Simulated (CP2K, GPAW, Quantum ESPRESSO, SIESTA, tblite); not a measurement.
**Running glassy nearly rigid 61SiO2-11SrO-15BaO-13ZnO (mol %) at 1500 K (120 atoms) with GPAW**

How do the settings of GPAW change the result for glassy nearly rigid 61SiO2-11SrO-15BaO-13ZnO (mol %) at 1500 K (120 atoms)? A plane-wave run serves as the yardstick.

Calculated with GPAW 26.7.0; the method is named at each step.

## 1. The starting structure

The cell holds 120 atoms: 28 Si, 5 Sr, 7 Ba, 6 Zn and 74 O. Its edges and angles: a = 12.268 Å, b = 12.268 Å, c = 12.268 Å, α = 90.0°, β = 90.0°, γ = 90.0°. 120 atoms (28 Si, 5 Sr, 7 Ba, 6 Zn, 74 O) placed at random at 3.38 g/cm³, melted at 4000 K for 10 ps at fixed volume with the Morse and Coulomb pair potential with partial charges (Pedone, Malavasi, Menziani, Cormack and Segre, J. Phys. Chem. B 110, 11780 (2006)). Snapshot at the end of a hold of 10 ps at 1500 K and fixed volume. Then every atom was moved at random, 0.02 Å r.m.s. a Cartesian component.

The yardstick, on the same geometry:

```
method                                           : Kohn-Sham DFT, PBE, SSSP efficiency 1.3.0 pseudopotentials, plane waves (Quantum ESPRESSO 7.5); sssp-pbe-1.3.0-efficiency, cutoffs 60/480 Ry, Γ point
r.m.s. force component                           : 3.432 eV/Å
longest force                                    : 24.21 eV/Å
pressure                                         : 6.725 GPa
gap (highest filled to lowest empty level) : 1.362 eV
time                                             : 17 min on 4 MPI ranks of Arm Neoverse V1, shared host
CPU time                                         : 70 min
```

## 2. PBE, LCAO dzp, h 0.18 Å

Method: Kohn-Sham DFT, PBE, PAW, atomic orbitals (dzp).

run.py

```python
import numpy as np
from ase.io import read
from gpaw import GPAW, FermiDirac
from ase.parallel import parprint as print

atoms = read("structure.xyz")
atoms.calc = GPAW(
    mode="lcao",
    basis="dzp",
    h=0.18,
    xc="PBE",
    kpts={"size": (1, 1, 1), "gamma": True},
    occupations=FermiDirac(0.05),
    maxiter=200,
    symmetry={"point_group": False},
    txt="gpaw.txt",
)
energy = atoms.get_potential_energy(force_consistent=True)
forces = atoms.get_forces()
print(f"energy {energy:.6f} eV")
print("forces (eV/A)")
for i, (a, f) in enumerate(zip(atoms, forces)):
    print(f"{i:4d} {a.symbol:2s} {f[0]:10.5f} {f[1]:10.5f} {f[2]:10.5f}")
print(f"Fermi level {atoms.calc.get_fermi_level():.4f} eV")
for k in range(len(atoms.calc.get_ibz_k_points())):
    for s in range(atoms.calc.get_number_of_spins()):
        e = atoms.calc.get_eigenvalues(kpt=k, spin=s)
        n = np.searchsorted(e, atoms.calc.get_fermi_level())
        print(f"k {k} spin {s} levels about the Fermi level:", np.round(e[max(n - 6, 0):n], 4).tolist(), "|", np.round(e[n:n + 6], 4).tolist())
```

structure.xyz

```xyz
120
Lattice="12.26840 0.00000 0.00000 0.00000 12.26840 0.00000 0.00000 0.00000 12.26840" Properties=species:S:1:pos:R:3 pbc="T T T"
Si 7.28228 6.76860 0.46878
Si 2.16427 6.41490 3.48398
Si 9.45170 0.87388 6.00869
Si 0.74113 9.02365 7.62444
Si 0.56238 11.24988 9.75792
Si 6.32657 1.27064 1.01067
Si 3.10660 4.55133 10.62370
Si 3.33296 9.36337 10.84269
Si 2.57268 6.87865 0.13704
Si 5.89938 11.56910 10.87250
Si 0.18488 4.01348 9.61045
Si 11.95543 1.16783 8.28583
Si 5.20990 1.52472 4.08550
Si 1.95387 2.40362 2.08232
Si 8.12671 4.45785 7.97814
Si 3.13593 7.06905 8.56702
Si 2.79069 8.96096 4.97263
Si 9.71105 5.54016 2.01889
Si 10.56861 8.47207 5.90049
Si 3.03876 11.78122 3.34265
Si 9.09739 0.44154 0.69500
Si 6.92686 2.10661 6.48912
Si 11.50911 5.76848 4.41724
Si 5.84970 6.31884 6.71388
Si 11.92869 1.02723 1.67329
Si 4.74493 4.25885 4.44852
Si 7.36582 8.95372 6.11420
Si 10.93237 8.96722 10.62149
Sr 5.09777 11.57585 6.87779
Sr 5.18843 8.89422 2.78186
Sr 4.84283 4.53661 1.09643
Sr 0.75205 9.27957 0.97644
Sr 3.45858 1.32609 8.72921
Ba 2.93472 0.51135 12.18866
Ba 8.73044 11.51218 9.09628
Ba 7.98796 7.93459 9.14180
Ba 1.39013 3.56213 5.98219
Ba 8.83938 9.05788 2.64838
Ba 9.44225 3.51330 11.55512
Ba 12.17332 11.56542 5.07875
Zn 11.63572 6.59672 11.45182
Zn 8.82319 9.96660 11.74552
Zn 11.11615 6.31430 8.52519
Zn 7.84270 2.46607 3.35504
Zn 6.14720 3.02637 10.24706
Zn 10.44053 2.80357 3.65635
O 11.62038 12.05652 8.89054
O 6.73400 9.67265 7.44385
O 9.63253 9.31098 10.01114
O 11.53217 8.72897 7.22781
O 3.09274 5.64653 11.82293
O 1.46497 0.25616 9.83705
O 6.94649 9.76025 4.73462
O 11.88624 1.34314 3.17948
O 2.24892 10.56064 4.19665
O 8.91410 8.85177 6.27480
[... 60 atom lines left out ...]
O 7.71658 3.38093 9.15321
O 4.31443 2.74579 4.61194
O 2.25199 6.60457 1.79008
O 1.55257 7.55513 8.06819
```

Run with:

```
OMP_NUM_THREADS=1 mpirun -np 2 gpaw python run.py > output.txt
```

Log:

```text
energy -771.100350 eV
forces (eV/A)
   0 Si   -1.51792   -0.90420    2.12684
   1 Si    4.30697   -6.11942   -5.17990
   2 Si    2.61471   -4.01508    7.71561
   3 Si    3.47391  -10.23512   -5.92063
   4 Si   -0.36207   -2.78823   -0.72419
   5 Si    1.09007    2.93178    1.09225
   6 Si   -3.12779    2.17662   -4.14146
   7 Si    1.60141    2.42833    0.14676
   8 Si   -4.92104    9.38441    3.69242
   9 Si   -6.97982   -0.37896    2.97845
  10 Si    1.02917   -4.33079   -1.97970
  11 Si    0.99636    2.80306   -5.94549
  12 Si    1.55338    2.91287   -3.01919
  13 Si   -6.97978   -1.32365    4.42802
  14 Si   -0.26480   -2.24969   -1.24063
  15 Si   -0.41757    2.78227   -0.88306
  16 Si  -23.76258    0.85847   -6.86012
  17 Si   -6.42079  -11.10394  -13.34288
  18 Si   -1.73445    0.56424   -0.12157
  19 Si   -0.65435    1.86262    3.29259
  20 Si   -0.23499   -1.00665    6.26844
  21 Si   -1.51559   -4.91378    4.05497
  22 Si   -5.71798    6.59210   -1.08363
  23 Si   -4.08815   -4.64270   -0.07287
[...]
112 O    -1.97364   -0.75477    1.63439
 113 O    -4.24761    2.28732    3.48738
 114 O     1.37447    3.35956   -0.00402
 115 O     2.12015    2.85483    0.58784
 116 O    -0.09766    0.24353    2.48578
 117 O    -5.52760   -0.59683    2.41683
 118 O     0.30237    0.11055    0.81325
 119 O     1.40391   -0.97089    0.47002
Fermi level 4.8196 eV
k 0 spin 0 levels about the Fermi level: [3.5524, 3.6209, 3.7962, 3.8622, 4.0173, 4.2064] | [5.4315, 5.8795, 6.2807, 6.4429, 6.79, 6.9059]
```

gpaw.txt:

```text
Input parameters:
  mode=LCAO(),
  basis={'default': 'dzp'},
  h=0.18,
  kpts=MonkhorstPack(size=(1, 1, 1), gamma=True),
  maxiter=200,
  occupations=Occupations(name='fermi-dirac', width=0.05, fixmagmom=False),
  symmetry=Symmetry(point_group=False),
  xc=XC(name='PBE')
Unit cell  # Å
| periodic |         x |         y |         z |   lengths |    angles |
|----------|-----------|-----------|-----------|-----------|-----------|
|      yes | 12.268400 |  0.000000 |  0.000000 | 12.268400 | 90.000000 |
|      yes |  0.000000 | 12.268400 |  0.000000 | 12.268400 | 90.000000 |
|      yes |  0.000000 |  0.000000 | 12.268400 | 12.268400 | 90.000000 |
Number of symmetries: 1
Symmetry operations  # r_c * U_cc + t_c -> r_c
|   | kind |            matrix            |
|---|------|------------------------------|
| 0 |  E   |  1, 0, 0,  0, 1, 0,  0, 0, 1 |
BZ-sampling:
  Number of BZ points: 1
  Number of IBZ points: 1
  Monkhorst-Pack size: [1, 1, 1]
  Monkhorst-Pack shift: [0, 0, 0]
[... lines left out ...]
        l=0, rc=2.2969 Bohr: 2s-dz split-valence wave
        l=1, rc=2.8906 Bohr: 2p-dz split-valence wave
        l=2, rc=5.3906 Bohr: d-type Gaussian polarization
      Number of RI-basis functions 0
Reference energy: -2646437.416824  # eV
eigensolver:
density mixing:
  MSR1-Mixer
occupation numbers:
  Fermi-Dirac:
    width: 0.0500  # eV
FastPoissonSolver using
    Stencil: 6*3+1=19 point O(h^6) finite-difference Laplacian
xc functional:
  name: PBE with 2 nearest neighbor stencil
interpolation: tri-quintic # 5. degree polynomial
convergence criteria:
- Maximum [total energy] change in last 3 cyles: 0.0005 eV / valence electron
- Maximum integral of absolute [dens]ity change: 0.0001 electrons / valence electron
- Maximum integral of absolute [eigenst]ate change: 4e-08 eV^2 / valence electron
maximum number of iterations: 200
SCF iterations
|iter     |      energy | eigst |  dens |
|---------|-------------|-------|-------|
|iter:   1| -857.714989 |      c|       |
|iter:   2| -835.015649 |      c| -0.84 |
|iter:   3| -770.731388 |      c| -0.89 |
|iter:   4| -770.908923 |      c| -1.46 |
|iter:   5| -771.194690 |      c| -1.75 |
|iter:   6| -771.102582c|      c| -2.23 |
|iter:   7| -771.100870c|      c| -2.95 |
|iter:   8| -771.100367c|      c| -3.28 |
|iter:   9| -771.100348c|      c| -3.81 |
|iter:  10| -771.100343c|      c| -4.23c|
Converged in 10 steps
Energy contributions relative to reference atoms: (reference = -2646437.416824)
Energy contributions:
  Kinetic:        1173.266341
  Coulomb:        -982.624660
  Zero:             11.711284
  External:          0.000000
  Xc:             -973.453302
  Entropy:          -0.000013
  Spinorbit:         0.000000
  ----------------------------
  Free energy:    -771.100350
  Extrapolated:   -771.100343
dipole moment: (65.967962, -43.493363, 97.078440)  # |e|*Ang
Fermi level: 4.820
Eigenvalues  # (at kpt = [0.000, 0.000, 0.000])
| band index |      eig [eV] | occ [0-2] |
|------------|---------------|-----------|
|          0 |       -32.137 |     2.000 |
|        ... |               |           |
|        366 |         3.402 |     2.000 |
|        367 |         3.447 |     2.000 |
[...]
|        381 |         7.063 |     0.000 |
|        ... |               |           |
|        452 |        10.459 |     0.000 |
Gap: 1.225 eV
Transition (v -> c):
  (s=0, k=0, n=373, [0.00, 0.00, 0.00]) -> (s=0, k=0, n=374, [0.00, 0.00, 0.00])
No difference between direct/indirect transitions
```

Banners, paths, timers and routine set-up lines are dropped from the logs unmarked, and long logs keep their key lines alone; longer cuts are marked.

Compared with the plane-wave run:

```
r.m.s. force component                           : 3.743 eV/Å
r.m.s. difference of force components            : 416.6 meV/Å
longest difference of force vectors              : 2111 meV/Å
force difference over r.m.s. force               : 12.14 %
slope of forces against the reference's          : 1.087
correlation of force components                  : 0.997
gap (highest filled to lowest empty level) : 1.225 eV
gap difference                                   : -0.1366 eV
```

Length of the force difference by element (eV/Å):

| element | atoms | mean | most |
| --- | --- | --- | --- |
| Ba | 7 | 0.21 | 0.51 |
| O | 74 | 0.79 | 2.1 |
| Si | 28 | 0.48 | 1.3 |
| Sr | 5 | 0.13 | 0.19 |
| Zn | 6 | 0.15 | 0.22 |

Levels nearest the highest filled one (eV from it): -0.65, -0.59, -0.41, -0.34, -0.19, 0.00, 1.23, 1.67, 2.07, 2.24, 2.58, 2.70.

The surroundings of O81, which bears the longest force, nearest first, numbered as they follow in the input and with coordinates relative to it.

| atom | x | y | z | distance (Å) | bonds | Fx | Fy | Fz (eV/Å) |
| --- | --- | --- | --- | --- | --- | --- | --- | --- |
| O81 | 0.00 | 0.00 | 0.00 | 0.00 | 2 | 22.95 | 5.17 | 11.80 |
| Si17 | -1.11 | -0.29 | -0.63 | 1.31 | 4 | -23.76 | 0.86 | -6.86 |
| O55 | -1.65 | 1.31 | -1.41 | 2.54 | 3 | -1.32 | -0.21 | 1.16 |
| O115 | -1.25 | -1.47 | -1.67 | 2.55 | 3 | 1.37 | 3.36 | 0.00 |
| O99 | -2.49 | -0.17 | 0.54 | 2.55 | 3 | 1.60 | 0.46 | -3.59 |
| Sr29 | 1.20 | 2.32 | 1.27 | 2.91 | 5 | 1.70 | -1.99 | -1.00 |
| Sr30 | 1.29 | -0.36 | -2.82 | 3.12 | 4 | -0.01 | -0.23 | 0.03 |
| O53 | 3.04 | 0.51 | -0.87 | 3.21 | 3 | -0.23 | -0.86 | -1.19 |
| O93 | 0.64 | -2.54 | 2.01 | 3.30 | 2 | -1.39 | 1.30 | 0.23 |

Atoms are counted from 1 here, from 0 in the log.

Forces lie 12 % from the reference's.

## 3. revPBE, LCAO dzp, h 0.18 Å

Method: Kohn-Sham DFT, revPBE, PAW, atomic orbitals (dzp).

Changes to run.py since step 2:

```diff
@@ -10,3 +10,3 @@
     h=0.18,
-    xc="PBE",
+    xc="revPBE",
     kpts={"size": (1, 1, 1), "gamma": True},
```

structure.xyz is that of step 2.

Log:

```text
energy -733.075104 eV
forces (eV/A)
   0 Si   -1.55994   -0.89504    2.11722
   1 Si    4.34195   -6.20920   -5.19876
   2 Si    2.64289   -4.03087    7.74477
   3 Si    3.51178  -10.29477   -5.95286
   4 Si   -0.33767   -2.79769   -0.70726
   5 Si    1.10119    2.95949    1.09430
   6 Si   -3.15351    2.16951   -4.16692
   7 Si    1.61858    2.45671    0.10921
   8 Si   -4.94909    9.46333    3.71937
   9 Si   -7.02040   -0.37451    2.98020
  10 Si    1.04005   -4.41243   -1.99651
  11 Si    1.02546    2.81758   -6.00516
[...]
115 O     2.14686    2.93157    0.55584
 116 O     0.19252    0.24684    2.36765
 117 O    -5.69009   -0.62834    2.50450
 118 O     0.27859    0.08845    0.81766
 119 O     1.39077   -1.04281    0.45602
Fermi level 5.0309 eV
k 0 spin 0 levels about the Fermi level: [3.7096, 3.7681, 3.9595, 4.0094, 4.1723, 4.3586] | [5.7019, 6.1294, 6.5053, 6.6787, 7.0326, 7.1419]
```

gpaw.txt:

```text
Input parameters:
  mode=LCAO(),
  basis={'default': 'dzp'},
  h=0.18,
  kpts=MonkhorstPack(size=(1, 1, 1), gamma=True),
  maxiter=200,
  occupations=Occupations(name='fermi-dirac', width=0.05, fixmagmom=False),
  symmetry=Symmetry(point_group=False),
  xc=XC(name='revPBE')
[... lines left out ...]
  Fermi-Dirac:
[... lines left out ...]
convergence criteria:
- Maximum [total energy] change in last 3 cyles: 0.0005 eV / valence electron
[... lines left out ...]
Converged in 10 steps
[... lines left out ...]
  Free energy:    -733.075104
[... lines left out ...]
dipole moment: (65.949605, -43.388168, 97.127142)  # |e|*Ang
Fermi level: 5.031
Eigenvalues  # (at kpt = [0.000, 0.000, 0.000])
| band index |      eig [eV] | occ [0-2] |
|------------|---------------|-----------|
|          0 |       -32.122 |     2.000 |
|        ... |               |           |
|        366 |         3.551 |     2.000 |
|        367 |         3.596 |     2.000 |
[...]
|        381 |         7.326 |     0.000 |
|        ... |               |           |
|        452 |        10.682 |     0.000 |
Gap: 1.343 eV
Transition (v -> c):
  (s=0, k=0, n=373, [0.00, 0.00, 0.00]) -> (s=0, k=0, n=374, [0.00, 0.00, 0.00])
No difference between direct/indirect transitions
```

Numbers from this run, and their distance from the reference:

- r.m.s. force component: 3.78 eV/Å
- r.m.s. difference of force components: 458.6 meV/Å
- longest difference of force vectors: 2371 meV/Å
- force difference over r.m.s. force: 13.36 %
- slope of forces against the reference's: 1.098
- correlation of force components: 0.9966
- gap (highest filled to lowest empty level): 1.343 eV
- gap difference: -0.0184 eV

Against the first run (12 %), the force difference from the reference is 13 %; the model has changed, so this is no error of the program alone.

## 4. The ladder

Differences are against the plane-wave reference, forces as r.m.s. over components; share is that over the reference's r.m.s. force, slope the least-squares factor from reference forces to these. Total energies of different programs have different zeros and aren't compared.

| run | Δ force, r.m.s. (meV/Å) | share (%) | slope | Δ gap (eV) | cores | CPU time | memory (GiB) |
| --- | --- | --- | --- | --- | --- | --- | --- |
| reference | - | - | - | - | 4 | 70 min | 6.7 |
| GPAW PBE, LCAO dzp, h 0.18 Å | 417 | 12.1 | 1.087 | -0.137 | 2 | - | - |
| GPAW revPBE, LCAO dzp, h 0.18 Å | 459 | 13.4 | 1.098 | -0.0184 | 2 | - | - |

CPU time is summed over cores on a shared host, where runs went side by side, so it is rough. Memory under MPI is the largest rank's times the ranks.

## 5. Outcome

```json
{
  "nearest in forces": "GPAW PBE, LCAO dzp, h 0.18 Å, 12 %"
}
```

In words: The PBE run in local orbitals differs by 12 % (GPAW PBE, LCAO dzp, h 0.18 Å); basis, grid and potentials can all enter. Rows with another functional or a dispersion term differ by 13 % (GPAW revPBE, LCAO dzp, h 0.18 Å), which mixes the change of model with differences of basis and potentials. Of the electronic-structure runs, GPAW PBE, LCAO dzp, h 0.18 Å comes nearest, at 12 %. At the same functional, the gap of GPAW PBE, LCAO dzp, h 0.18 Å lies 0.14 eV below the reference's 1.36 eV. The potentials hold different valence shells: 796 electrons in the reference, 748 in GPAW; this bears on differences. The frame stands for 1500 K, but pressures are static and levels are smeared at 580 K. The network of bonds at the start is that of the classical potential that made the cell, and needn't be the one that DFT or experiment would give. The electronic-structure runs sample only Γ, in a cell whose shortest periodic width is 12 Å. Spin–orbit coupling is left out, which matters for the levels of the heavy elements.

[Also dropped from logs without a mark: logging warnings of Python, and SIESTA's first energy breakdown and zero terms.]

[Logs are printed without paths, hosts, clocks, repeated set-up lines and the standing remarks that a program may print on its own settings, such as how far it seeks lower states.]

[Hosts, paths, dates, database ids (printed as entryN), source tags and the programs' standing remarks are cut or masked in the printed files.]
